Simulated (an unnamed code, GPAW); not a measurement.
# Second-order optical response of WSO (model structure)

Aim: the second-order susceptibility of WSO (model structure), which has no centre of inversion. The cell was made here by substitution or stacking, whether or not such a phase is known. The cell is first relaxed with the unnamed code.

Calculated with GPAW 26.7.0; DFT, PBE, plane-wave PAW (GPAW data sets), scalar-relativistic, independent-particle second-harmonic generation.

## Step 1: Set-up

The cell holds 3 atoms: 1 W, 1 S and 1 O. Its edges and angles: a = 2.860 Å, b = 2.860 Å, c = 29.470 Å, α = 90.0°, β = 90.0°, γ = 60.0°. The S of the upper face replaced by O in a single layer of WS2. Vacuum lies along c. The height across the vacuum is the one that the program set for its solve, not the one typed.

## Step 2: Relaxation

The structure was built or cut out here, so it is relaxed before any spectrum is computed.

This step: DFT, PBE, plane-wave PAW, default files, scalar-relativistic, relaxation (unnamed code).

Contents of input.yaml:

```yaml
crystal:
  lattice:
    - [2.8600274251, 0.0, 0.0]
    - [1.4300137125, 2.4768564056, 0.0]
    - [0.0, 0.0, 19.130357]
  atoms:
    - { symbol: W, position: [0.3333333333, 0.3333333333, 0.49911008] }
    - { symbol: S, position: [0.0, 0.0, 0.4259033] }
    - { symbol: O, position: [0.0, 0.0, 0.5740967] }
  periodic: [true, true, false]
kpoints:
  mp_grid: { grid: [9, 9, 1] }
scf:
  occupations: { method: fermi_dirac, width: 0.05 }
hamiltonian:
  xc: pbe
output:
  forces: true
  stress: true
relax:
  f_tol: 0.02
  max_steps: 50
  cell: {}
```

Started as:

```
dft run input.yaml --threads 1 --pin off --max-ram 4096MiB --backend cpu --events-out ev --progress --plain --runs-dir out
```

Numbers of over 12 decimals in the logs are rounded to 6 here.

The log of the run:

```text
[...]
cell:  # Å, volume = 230.5265 Å³
    - [3.005420, 3.0334981706225494e-11, 0]
    - [1.502710, 2.602770, 0]
    - [0, 0, 29.469985]
  atoms:
    - { symbol: W, position: [0.333333, 0.333333, 0.329690] }
    - { symbol: S, position: [-3.383337592464226e-17, 1.1307827102902976e-17, 0.274207] }
    - { symbol: O, position: [-3.536725186191898e-17, 1.1307827102902967e-17, 0.369246] }
[key lines of the parts left out:]
SCF converged after 7 iterations
Free energy (F): -11855.677233 eV
Fermi energy:    -4.855362 eV
P = ½ c Tr σ = -0.0108 N/m
```

Elapsed: 34 s, on 1 thread of Arm Neoverse V2, shared host; peak memory 0.41 GiB.

With the open boundary the program solves in a cell lengthened to 29.5 Å along the normal; volumes below are of that cell.

The steps of the relaxation:

| step | energy less that of the first step (eV) | largest force component (eV/Å) | volume (Å³) |
| --- | --- | --- | --- |
| 1 | 0.0000 | 12.3849 | 208.76 |
| 2 | -1.8044 | 1.5551 | 229.69 |
| 3 | -1.8596 | 0.0270 | 229.82 |
| 4 | -1.8596 | 0.0009 | 229.98 |
| 5* | -1.8744 | 0.0032 | 229.98 |
| 6 | -1.8744 | 0.0125 | 230.41 |
| 7 | -1.8744 | 0.0068 | 230.53 |
| 8* | -1.8746 | 0.0068 | 230.53 |

Relaxation steps marked * repeat the geometry before them on a plane-wave basis chosen anew for their cell, so energy and pressure can jump there.

The run keeps the 6 symmetry operations that it works with, so distortions that break them were not tested.

| cell as run | before | after | change |
| --- | --- | --- | --- |
| a (Å) | 2.860 | 3.005 | +5.1 % |
| b (Å) | 2.860 | 3.005 | +5.1 % |

The atoms that moved most (Å, along periodic axes as changes of fractional coordinates times the final cell, across vacuum about the mean position):

| atom | dx | dy | dz | length |
| --- | --- | --- | --- | --- |
| W1 | 0.000 | 0.000 | 0.168 | 0.168 |
| O3 | 0.000 | 0.000 | -0.101 | 0.101 |
| S2 | 0.000 | 0.000 | -0.067 | 0.067 |

The relaxed structure:

```
W S O
1.0
     3.00542    0.00000    0.00000
     1.50271    2.60277    0.00000
     0.00000    0.00000   29.46999
W S O
1 1 1
Cartesian
  1.5027 0.8676 9.7160
  0.0000 0.0000 8.0809
  0.0000 0.0000 10.8817
```

The relaxation ends with a largest force component of 0.0068 eV/Å.

## Step 3: Ground state

The self-consistent density comes first; it also tells whether there is a gap, which decides the occupations and the need for a Drude term.

This step: DFT, PBE, plane-wave PAW (GPAW data sets), scalar-relativistic, ground state (GPAW 26.7.0).

The cell differs from the one that the last finished run ended in (c 29.470 → 19.130 Å).

Contents of gs.py:

```python
from ase import Atoms
from ase.dft.bandgap import bandgap
from gpaw import GPAW, PW, FermiDirac

atoms = Atoms(['W', 'S', 'O'],
              cell=[[3.005419721046, 0.000000000000, 0.000000000000],
                    [1.502709860523, 2.602769827460, 0.000000000000],
                    [0.000000000000, 0.000000000000, 19.130357000000]],
              scaled_positions=[[0.333333333333, 0.333333333333, 0.512267396900],
                                [1.000000000000, 0.000000000000, 0.426797691700],
                                [1.000000000000, 0.000000000000, 0.573202308300]],
              pbc=[True, True, False])
atoms.calc = GPAW(mode=PW(500), xc='PBE', kpts={'size': (9, 9, 1), 'gamma': True},
                  occupations=FermiDirac(0.05), maxiter=150, txt='gs.txt')
print('energy (eV)', atoms.get_potential_energy())
print('Fermi level (eV)', atoms.calc.get_fermi_level())
print('valence electrons', atoms.calc.get_number_of_electrons())
print('gap (eV)', bandgap(atoms.calc, output=None)[0])
print('direct gap (eV)', bandgap(atoms.calc, direct=True, output=None)[0])
atoms.calc.write('gs.gpw')
```

Started as:

```
OMP_NUM_THREADS=1 python gs.py
```

The log of the run:

```text
__  _  _
 | _ |_)|_||  |
 |__||  | ||/\| - 26.7.0

Versions:
  Python: 3.12.14
  ASE:    3.29.0
  Numpy:  2.5.5
  Scipy:  1.18.1
  Libxc:  7.0.0

Input parameters:
  mode=PW(ecut=500.0),
  kpts=MonkhorstPack(size=(9, 9, 1), gamma=True),
  maxiter=150,
  occupations=Occupations(name='fermi-dirac', width=0.05, fixmagmom=False),
  xc=XC(name='PBE')

Diagonalizing LCAO Hamiltonian
Converting LCAO to pw mode

           O
[...]
|         18 |         3.352 |     0.000 |
|         19 |         4.265 |     0.000 |

Gap: 1.545 eV
Transition (v -> c):
  (s=0, k=0, n=12, [0.00, 0.00, 0.00]) -> (s=0, k=4, n=13, [0.33, -0.33, 0.00])
Direct/indirect transitions are different
Direct gap: 2.327 eV
Transition at: (s=0, k=0, n=12, [0.00, 0.00, 0.00])
vacuum-level: 4.184  # V

--- standard output ---
energy (eV) -24.305145
Fermi level (eV) -0.658845
valence electrons 26.0
gap (eV) 1.544671
direct gap (eV) 2.326562
[key lines of the parts left out:]
Converged in 15 steps
Free energy:     -24.305145
dipole moment: (-30.714504, -17.733027, -0.090400)  # |e|*Ang
```

Read-outs, printed or worked out from the files:

- energy: -24.31 eV
- Fermi energy: -0.6588 eV
- gap on the k-mesh: 1.545 eV
- direct gap on the mesh: 2.327 eV
- electrons: 26

There is a gap, 1.54 eV on this mesh (points off the mesh can give less).

## Step 4: Momentum matrix elements

Second-order sums need momentum matrix elements between all pairs of bands on a mesh that isn't folded by the point group.

This step: DFT, PBE, plane-wave PAW (GPAW data sets), scalar-relativistic, bands at fixed density, momentum matrix elements (GPAW 26.7.0).

Contents of nlo.py:

```python
from ase.dft.bandgap import bandgap
from gpaw import GPAW, FermiDirac
from gpaw.nlopt.matrixel import make_nlodata

calc = GPAW('gs.gpw').fixed_density(kpts={'size': (19, 19, 1), 'gamma': True}, nbands=35, convergence={'bands': 29},
                                    occupations=FermiDirac(0.001), symmetry={'point_group': False, 'time_reversal': True}, txt='nlo.txt')
print('gap (eV)', bandgap(calc, output=None)[0])
print('direct gap (eV)', bandgap(calc, direct=True, output=None)[0])
print('top band over the Fermi level (eV)', min(calc.get_eigenvalues(kpt=k)[28] for k in range(len(calc.get_ibz_k_points()))) - calc.get_fermi_level())
calc.write('nlo.gpw', mode='all')
make_nlodata('nlo.gpw', ni=1, nf=29).write('mml.npz')
```

Started as:

```
OMP_NUM_THREADS=1 python nlo.py
```

The log of the run:

```text
Diagonalizing LCAO Hamiltonian
Converting LCAO to pw mode
convergence criteria:
- Maximum integral of absolute [eigenst]ate change: 4e-08 eV^2 / valence electron
maximum number of iterations: 150

SCF iterations
|iter     |      energy | eigst |  dens |
|iter:   1||             | +2.68 |       |
|iter:   2||             | +1.20 |       |
|iter:   3||             | -0.18 |       |
[...]
|iter:   8||             | -5.71 |       |
|iter:   9||             | -6.68 |       |
|iter:  10||             | -7.41c|       |
SCF steps: 10
  __  _  _
 | _ |_)|_||  |
[...]
Versions:
  Python: 3.12.14
  ASE:    3.29.0
  Numpy:  2.5.5
  Scipy:  1.18.1
  Libxc:  7.0.0

Input parameters:
  mode=PW(ecut=500.0),
  convergence={'bands': 29},
  gpts=array([ 16,  16, 100]),
  kpts=MonkhorstPack(size=(19, 19, 1), gamma=True),
  maxiter=150,
  nbands=35,
  occupations=Occupations(name='fermi-dirac', width=0.001, fixmagmom=False),
  parallel={},
  symmetry=Symmetry(point_group=False),
  xc=XC(name='PBE')

--- standard output ---
gap (eV) 1.582880
direct gap (eV) 2.320472
top band over the Fermi level (eV) 11.970490
Calculating momentum matrix elements for spin channel 0.
```

Numbers from this step:

| Property | Result |
| --- | --- |
| direct gap on the mesh | 2.320 eV |

## Step 5: Second-harmonic generation

The second-order response, which needs sums over three bands.

This step: DFT, PBE, plane-wave PAW (GPAW data sets), scalar-relativistic, independent-particle second-harmonic generation (GPAW 26.7.0).

Contents of shg.py:

```python
import numpy as np
from gpaw.mpi import world
from gpaw.nlopt.basic import NLOData
from gpaw.nlopt.shg import get_shg

nlodata = NLOData.load('mml.npz', comm=world)
w = np.linspace(0.05, 6, 121)
for pol in ['xxy', 'xxz', 'zxx']:
    x = get_shg(nlodata, freqs=w, eta=0.05, pol=pol, eshift=0, gauge='lg', out_name=f'shg_{pol}.npy')
    np.savetxt(f'shg_{pol}.txt', np.c_[w, x[1].real * 1e12, x[1].imag * 1e12], fmt='%.5g', header='eV, Re and Im chi(2) in pm/V')
```

Started as:

```
OMP_NUM_THREADS=1 python shg.py
```

The log of the run:

```text

--- standard output ---
Calculating SHG spectrum (in 1 cores).
Calculation in the lg gauge for element xxy.

Calculating SHG spectrum (in 1 cores).
Calculation in the lg gauge for element xxz.

Calculating SHG spectrum (in 1 cores).
Calculation in the lg gauge for element zxx.
```

Read-outs, printed or worked out from the files:

| Item | Value |
| --- | --- |
| largest chi(2) component at low energy | 75.31 nm pm/V |
| largest chi(2) at a resonance | 555.2 nm pm/V |

|χ(2)(−2ω;ω,ω)| against pump photon energy; values in nm pm/V:

| pump photon energy (eV) | xxy | xxz | zxx |
| --- | --- | --- | --- |
| 0.25 | 78.6 | 19.1 | 18.0 |
| 0.50 | 90.5 | 21.1 | 17.8 |
| 0.75 | 119 | 26.1 | 17.3 |
| 1.00 | 201 | 43.7 | 15.5 |
| 1.25 | 444 | 60.9 | 10.3 |
| 1.50 | 405 | 11.7 | 29.5 |
| 1.75 | 252 | 59.7 | 41.3 |
| 2.00 | 224 | 123 | 83.9 |
| 2.25 | 248 | 158 | 146 |
| 2.50 | 529 | 257 | 423 |
| 2.75 | 380 | 39.3 | 180 |
| 3.00 | 363 | 150 | 96.3 |
| 3.25 | 272 | 84.3 | 231 |
| 3.50 | 219 | 95.1 | 262 |
| 3.75 | 130 | 156 | 329 |
| 4.00 | 185 | 129 | 111 |
| 4.25 | 82.9 | 82.7 | 223 |
| 4.50 | 170 | 70.5 | 168 |
| 4.75 | 80.5 | 132 | 154 |
| 5.00 | 189 | 133 | 122 |
| 5.25 | 124 | 91.2 | 88.1 |
| 5.50 | 24.5 | 46.6 | 65.0 |
| 5.75 | 40.5 | 30.2 | 101 |
| 6.00 | 51.9 | 66.3 | 45.3 |

## Step 6: What came out

- largest chi(2) component at low energy (second-harmonic generation, xxy): 75.3 nm pm/V

What this shows: The largest component at low energy is 75.3 nm pm/V; the highest resonance of the components run reaches 555 nm pm/V on the program's fine grid, a height that hangs on mesh and broadening. Heights and fine structure depend on the k-mesh and the broadening typed. These are independent-particle sums without local fields or excitons, and a gap that is too small makes χ(2) too large. The scripts print values over the cell's volume; the tables give them times the cell height, 1.91 nm. Spin-orbit coupling is left out although heavy atoms are present. Besides steps told in other documents, this task had 1 run with a known fault of program or setting; those not told in a step above aren't shown.

[Machine, clock and banner lines and Python warnings are left out of the logs.]

[Logs are printed without paths, hosts, clocks, repeated set-up lines and the standing remarks that a program may print on its own settings, such as how far it seeks lower states.]

[Hosts, paths, dates, database ids (printed as entryN), source tags and the programs' standing remarks are cut or masked in the printed files.]
